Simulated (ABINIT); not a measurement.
**RbCl (Pm-3m): G0W0 in ABINIT against the exchange cutoff**

How does the gap of RbCl (Pm-3m) converge in the exchange cutoff?

Calculated with ABINIT 10.8.3; LDA and many-body steps on it, plane waves.

## Step 1: The structure

It takes space group Pm-3m (No. 221, cubic). The conventional cell has a = 3.936 Å, b = 3.936 Å, c = 3.936 Å, α = 90.00°, β = 90.00°, γ = 90.00°. Nearest to Rb lie 8 Cl at 3.41 Å. Nearest to Cl lie 8 Rb at 3.41 Å. Farther neighbours and most contacts between anions are not listed.

The cell and positions are those that the Materials Project relaxed with its own functionals (PBE, PBE+U or r2SCAN), kept fixed. This is not the form that RbCl usually takes at ambient conditions.

## Step 2: Screening, 2×2×2 mesh, 33 bands, screening to 106.1 eV

This step: ABINIT 10.8.3; RPA screening on LDA, plane waves, norm-conserving pseudopotentials.

The RPA dielectric matrix is built and inverted for each q.

File run.abi:

```
acell 3*1.0 Angstrom
rprim 
  3.935970510000 0.000000000000 0.000000000000
  0.000000000000 3.935970510000 0.000000000000
  0.000000000000 0.000000000000 3.935970510000
ntypat 2
znucl 37 17
natom 2
typat 1 2
xred 
  0.000000000000 0.000000000000 0.000000000000
  0.500000000000 0.500000000000 0.500000000000
pp_dirpath "pseudos"
pseudos "Rb.upf, Cl.upf"
ecut 24
ngkpt 2 2 2
nshiftk 1
shiftk 0 0 0
kptopt 1
chksymbreak 0
istwfk *1
occopt 1
irdwfk 1
optdriver 3
nband 33
ecuteps 3.9
inclvkb 2
awtr 1
symchi 1
indata_prefix "in"
outdata_prefix "out"
tmpdata_prefix "tmp"
```

The run is started by

```
$ OMP_NUM_THREADS=1 mpirun -n 4 abinit run.abi > log
```

The program printed:

```text
.Version 10.8.3 of ABINIT. v10.8.2 released Aug 2026.

 Symmetries : space group Pm -3 m (#221); Bravais cP (primitive cubic)
[... echo of the input left out ...]
== DATASET  1 ==================================================================
-   mpi_nproc: 4, omp_nthreads: 1 (-1 if OMP is not activated)

--- !DatasetInfo
iteration_state: {dtset: 1, }
dimensions: {natom: 2, nkpt: 4, mband: 33, nsppol: 1, nspinor: 1, nspden: 1, mpw: 2360, }
cutoff_energies: {ecut:  24.0, pawecutdg:  -1.0, }
electrons: {nelect:   1.60000000E+01, charge:   0.00000000E+00, occopt:   1.00000000E+00, tsmear:   1.00000000E-02, }

 SCREENING: Calculation of the susceptibility and dielectric matrices

 Based on a program developped by R.W. Godby, V. Olevano, G. Onida, and L. Reining.
 Incorporated in ABINIT by V. Olevano, G.-M. Rignanese, and M. Torrent.
.Using double precision arithmetic ; gwpc =  8

[... cell and pseudopotentials left out ...]
--------------------------------------------------------------------------------

 ==== K-mesh for the wavefunctions ====
 Number of points in the irreducible wedge :     4
[... list of points left out ...]
 Together with 48 symmetry operations and time-reversal symmetry
 yields     8 points in the full Brillouin Zone.

 ==== Q-mesh for the screening function ====
 Number of points in the irreducible wedge :     4
[... list of points left out ...]
 Together with 48 symmetry operations and time-reversal symmetry
 yields     8 points in the full Brillouin Zone.

 setmesh: FFT mesh size selected  =    24x   24x   24
          total number of points  =        13824

 vcoul_init : cutoff-mode = AUXILIARY_FUNCTION
 q-points for optical limit:   1
     1)      0.000010    0.000020    0.000030

- screening: taking advantage of time-reversal symmetry
- Maximum band index for partially occupied states nbvw = 8
- Remaining bands to be divided among processors   nbcw = 25
- Number of bands treated by each node ~6

 Number of electrons calculated from density =   16.0000; Expected =   16.0000
 average of density, n =  0.038884
 r_s =    1.8311
 omega_plasma =   19.0213 [eV]

 calculating chi0 at frequencies [eV] :
  1    0.000000E+00    0.000000E+00
  2    0.000000E+00    1.902127E+01

--------------------------------------------------------------------------------
  q-point number  1        q = ( 0.000000, 0.000000, 0.000000) [r.l.u.]
--------------------------------------------------------------------------------
[... chi0 elements left out ...]
 For q-point:  0.000010 0.000020 0.000030
  dielectric constant =   3.1266
  dielectric constant without local fields =   3.6157

  Average fulfillment of the sum rule on Im[epsilon] for q-point    1 :     47.42  [%]
[... wings left out ...]
  q-point number  2        q = ( 0.500000, 0.000000, 0.000000) [r.l.u.]
--------------------------------------------------------------------------------
[... chi0 elements left out ...]
  Average fulfillment of the sum rule on Im[epsilon] for q-point    2 :     63.95  [%]

 [... 2 further q-points ...]
```

The job ended after 2.2 s (4 MPI ranks of Arm Neoverse V2, shared host; peak memory 0.09 GiB).

Numbers from this step:

```
ε∞ with local fields, on this mesh, along the program's q direction : 3.127
the same without local fields                                       : 3.616
plasma frequency                                                    : 19.02 eV
plane waves in the screening matrix                                 : 147
```

Local fields lower ε∞ by 14 %. On a Γ-centred mesh this coarse the value itself is usually too large, while a short band sum pulls it down.

## Step 3: 2.4 Ha

This step: G0W0 on LDA, plane waves, norm-conserving pseudopotentials.

Changes to run.abi since step 2:

```diff
@@ -23,8 +23,17 @@
 irdwfk 1
-optdriver 3
+optdriver 4
 nband 33
+gwcalctyp 0
+ecutsigx 2.4
+symsigma 1
+nkptgw 2
+kptgw 
+  0.5000000000 0.5000000000 0.0000000000
+  0.0000000000 0.0000000000 0.0000000000
+bdgw 
+  6 10
+  6 11
 ecuteps 3.9
-inclvkb 2
-awtr 1
-symchi 1
+irdscr 1
+ppmodel 1
 indata_prefix "in"
```

The program printed:

```text
.Version 10.8.3 of ABINIT. v10.8.2 released Aug 2026.

 Symmetries : space group Pm -3 m (#221); Bravais cP (primitive cubic)
[... echo of the input left out ...]
== DATASET  1 ==================================================================
-   mpi_nproc: 4, omp_nthreads: 1 (-1 if OMP is not activated)

--- !DatasetInfo
iteration_state: {dtset: 1, }
dimensions: {natom: 2, nkpt: 4, mband: 33, nsppol: 1, nspinor: 1, nspden: 1, mpw: 2360, }
cutoff_energies: {ecut:  24.0, pawecutdg:  -1.0, }
electrons: {nelect:   1.60000000E+01, charge:   0.00000000E+00, occopt:   1.00000000E+00, tsmear:   1.00000000E-02, }

 SIGMA: Calculation of the GW corrections

 Based on a program developped by R.W. Godby, V. Olevano, G. Onida, and L. Reining.
 Incorporated in ABINIT by V. Olevano, G.-M. Rignanese, and M. Torrent.
.Using double precision arithmetic ; gwpc =  8

[... cell and pseudopotentials left out ...]
--------------------------------------------------------------------------------

 ==== K-mesh for the wavefunctions ====
 Number of points in the irreducible wedge :     4
[... list of points left out ...]
 Together with 48 symmetry operations and time-reversal symmetry
 yields     8 points in the full Brillouin Zone.

 ==== Q-mesh for screening function ====
 Number of points in the irreducible wedge :     4
[... list of points left out ...]
 Together with 48 symmetry operations and time-reversal symmetry
 yields     8 points in the full Brillouin Zone.

 vcoul_init : cutoff-mode = AUXILIARY_FUNCTION
 q-points for optical limit:   1
     1)      0.000010    0.000020    0.000030
 setmesh: FFT mesh size selected  =    24x   24x   24
          total number of points  =        13824

 Number of electrons calculated from density =   16.0000; Expected =   16.0000
 average of density, n =  0.038884
 r_s =    1.8311
 omega_plasma =   19.0213 [eV]

 === KS Band Gaps ===
  >>>> For spin  1
   Minimum direct gap =   4.6201 [eV], located at k-point      :   0.0000  0.0000  0.0000
   Fundamental gap    =   4.5235 [eV], Top of valence bands at :   0.5000  0.5000  0.0000
                                       Bottom of conduction at :   0.0000  0.0000  0.0000
 SIGMA fundamental parameters:
 PLASMON POLE MODEL  1
 number of plane-waves for SigmaX                   81
 number of plane-waves for SigmaC and W             81
 number of plane-waves for wavefunctions          2325
 number of bands                                    33
 number of independent spin polarizations            1
 number of spinorial components                      1
 number of k-points in IBZ                           4
 number of q-points in IBZ                           4
 number of symmetry operations                      48
 number of k-points in BZ                            8
 number of q-points in BZ                            8
 number of frequencies for dSigma/dE                 9
 frequency step for dSigma/dE [eV]                0.25
 number of omega for Sigma on real axis              0
 max omega for Sigma on real axis  [eV]           0.00
 zcut for avoiding poles [eV]                     0.10

 EPSILON^-1 parameters (SCR file):
 dimension of the eps^-1 matrix on file            147
 dimension of the eps^-1 matrix used                81
 number of plane-waves for wavefunctions          2325
 number of bands                                    33
 number of q-points in IBZ                           4
 number of frequencies                               2
 number of real frequencies                          1
 number of imag frequencies                          1

 matrix elements of self-energy operator (all in [eV])

 Perturbative Calculation

--- !SelfEnergy_ee
iteration_state: {dtset: 1, }
kpoint     : [   0.500,    0.500,    0.000, ]
spin       : 1
KS_gap     :    5.838
QP_gap     :    8.232
Delta_QP_KS:    2.395
data: !SigmaeeData |
     Band     E0 <VxcDFT>   SigX SigC(E0)      Z dSigC/dE  Sig(E)    E-E0       E
        6  -1.325 -13.412 -16.856   2.855   0.806  -0.240 -13.887  -0.476  -1.801
        7  -1.325 -13.412 -16.856   2.855   0.806  -0.240 -13.887  -0.476  -1.801
        8  -0.461 -14.135 -17.533   2.946   0.807  -0.239 -14.500  -0.365  -0.826
        9   5.377  -8.187  -3.006  -2.824   0.861  -0.161  -6.157   2.029   7.406
       10   6.177  -8.822  -3.468  -2.779   0.861  -0.161  -6.605   2.217   8.395

--- !SelfEnergy_ee
iteration_state: {dtset: 1, }
kpoint     : [   0.000,    0.000,    0.000, ]
spin       : 1
KS_gap     :    4.620
QP_gap     :    6.936
Delta_QP_KS:    2.316
data: !SigmaeeData |
     Band     E0 <VxcDFT>   SigX SigC(E0)      Z dSigC/dE  Sig(E)    E-E0       E
        6  -0.557 -14.071 -17.437   2.924   0.808  -0.237 -14.429  -0.358  -0.915
        7  -0.557 -14.071 -17.437   2.924   0.808  -0.237 -14.429  -0.358  -0.915
        8  -0.557 -14.071 -17.437   2.924   0.808  -0.237 -14.429  -0.358  -0.915
        9   4.063  -8.425  -3.150  -2.997   0.859  -0.164  -6.467   1.958   6.021
       10   5.467  -8.181  -3.068  -2.735   0.862  -0.161  -6.132   2.049   7.516
       11   5.467  -8.181  -3.068  -2.735   0.862  -0.161  -6.132   2.049   7.516

== END DATASET(S) ==============================================================
================================================================================

 -outvars: echo values of variables after computation  --------
           etotal      0.0000000000E+00
            nband          33
             nkpt           4
          spgroup         221
 [... the other variables as echoed above ...]

 Calculation completed.
```

Elapsed: 2.1 s, on 4 MPI ranks; peak memory 0.09 GiB.

Numbers from this step:

| Quantity | Value |
| --- | --- |
| G0W0 gap on the points computed | 6.847 eV |
| starting gap on the mesh | 4.524 eV |
| k of the valence top | 0.5, 0.5, 0 |
| k of the conduction bottom | 0, 0, 0 |
| Z at the valence top | 0.807 |
| Z at the conduction bottom | 0.859 |
| least direct G0W0 gap on the computed points | 6.936 eV |

## Step 4: 4.8 Ha

Changes to run.abi since step 3:

```diff
@@ -26,3 +26,3 @@
 gwcalctyp 0
-ecutsigx 2.4
+ecutsigx 4.8
 symsigma 1
```

The program printed:

```text
.Version 10.8.3 of ABINIT. v10.8.2 released Aug 2026.

 Symmetries : space group Pm -3 m (#221); Bravais cP (primitive cubic)
[... echo of the input left out ...]
== DATASET  1 ==================================================================
-   mpi_nproc: 4, omp_nthreads: 1 (-1 if OMP is not activated)

--- !DatasetInfo
iteration_state: {dtset: 1, }
dimensions: {natom: 2, nkpt: 4, mband: 33, nsppol: 1, nspinor: 1, nspden: 1, mpw: 2360, }
cutoff_energies: {ecut:  24.0, pawecutdg:  -1.0, }
electrons: {nelect:   1.60000000E+01, charge:   0.00000000E+00, occopt:   1.00000000E+00, tsmear:   1.00000000E-02, }

 SIGMA: Calculation of the GW corrections

 Based on a program developped by R.W. Godby, V. Olevano, G. Onida, and L. Reining.
 Incorporated in ABINIT by V. Olevano, G.-M. Rignanese, and M. Torrent.
.Using double precision arithmetic ; gwpc =  8

[... cell and pseudopotentials left out ...]
--------------------------------------------------------------------------------

 ==== K-mesh for the wavefunctions ====
 Number of points in the irreducible wedge :     4
[... list of points left out ...]
 Together with 48 symmetry operations and time-reversal symmetry
 yields     8 points in the full Brillouin Zone.

 ==== Q-mesh for screening function ====
 Number of points in the irreducible wedge :     4
[... list of points left out ...]
 Together with 48 symmetry operations and time-reversal symmetry
 yields     8 points in the full Brillouin Zone.

 vcoul_init : cutoff-mode = AUXILIARY_FUNCTION
 q-points for optical limit:   1
     1)      0.000010    0.000020    0.000030
 setmesh: FFT mesh size selected  =    24x   24x   24
          total number of points  =        13824

 Number of electrons calculated from density =   16.0000; Expected =   16.0000
[...]
number of omega for Sigma on real axis              0
 max omega for Sigma on real axis  [eV]           0.00
 zcut for avoiding poles [eV]                     0.10

 EPSILON^-1 parameters (SCR file):
 dimension of the eps^-1 matrix on file            147
 dimension of the eps^-1 matrix used               147
 number of plane-waves for wavefunctions          2325
 number of bands                                    33
 number of q-points in IBZ                           4
 number of frequencies                               2
 number of real frequencies                          1
 number of imag frequencies                          1

 matrix elements of self-energy operator (all in [eV])

 Perturbative Calculation

--- !SelfEnergy_ee
iteration_state: {dtset: 1, }
kpoint     : [   0.500,    0.500,    0.000, ]
spin       : 1
KS_gap     :    5.838
QP_gap     :    8.642
Delta_QP_KS:    2.805
data: !SigmaeeData |
     Band     E0 <VxcDFT>   SigX SigC(E0)      Z dSigC/dE  Sig(E)    E-E0       E
        6  -1.325 -13.412 -17.567   2.875   0.802  -0.246 -14.439  -1.028  -2.352
        7  -1.325 -13.412 -17.567   2.875   0.802  -0.246 -14.439  -1.028  -2.352
        8  -0.461 -14.135 -18.312   2.962   0.803  -0.245 -15.110  -0.975  -1.436
[...]
--- !SelfEnergy_ee
iteration_state: {dtset: 1, }
kpoint     : [   0.000,    0.000,    0.000, ]
spin       : 1
KS_gap     :    4.620
QP_gap     :    7.240
Delta_QP_KS:    2.620
data: !SigmaeeData |
     Band     E0 <VxcDFT>   SigX SigC(E0)      Z dSigC/dE  Sig(E)    E-E0       E
[...]
10   5.467  -8.181  -3.274  -2.714   0.861  -0.161  -6.292   1.889   7.356
       11   5.467  -8.181  -3.274  -2.714   0.861  -0.161  -6.292   1.889   7.356

== END DATASET(S) ==============================================================
================================================================================

 -outvars: echo values of variables after computation  --------
           etotal      0.0000000000E+00
            nband          33
             nkpt           4
          spgroup         221
 [... the other variables as echoed above ...]

 Calculation completed.
```

It took 2.3 s on 4 MPI ranks; peak memory 0.1 GiB.

Numbers from this step:

```
G0W0 gap on the points computed              : 7.151 eV
starting gap on the mesh                     : 4.524 eV
k of the valence top                         : 0.5, 0.5, 0
k of the conduction bottom                   : 0, 0, 0
Z at the valence top                         : 0.803
Z at the conduction bottom                   : 0.858
least direct G0W0 gap on the computed points : 7.24 eV
```

[end of part 1 of 2]

[Paths, hosts, dates, memory and timing lines, banners, echoed tables and standing remarks are left out of the program output.]

[Logs are printed without paths, hosts, clocks, repeated set-up lines and the standing remarks that a program may print on its own settings, such as how far it seeks lower states.]

[Runs of the session that timed out or met a known fault of the program may be left out.]

[Hosts, paths, dates, database ids (printed as entryN), source tags and the programs' standing remarks are cut or masked in the printed files.]

[G0W0 gaps are taken among the corrected bands and points alone; a level outside them can change the order at an edge.]

[Where the unnamed code stands beside ABINIT at settings called matched, ABINIT's density can come from a denser mesh and the files from another edition; pairs whose starting gaps differed by over 0.03 eV were left out, so agreement reads better than it is.]
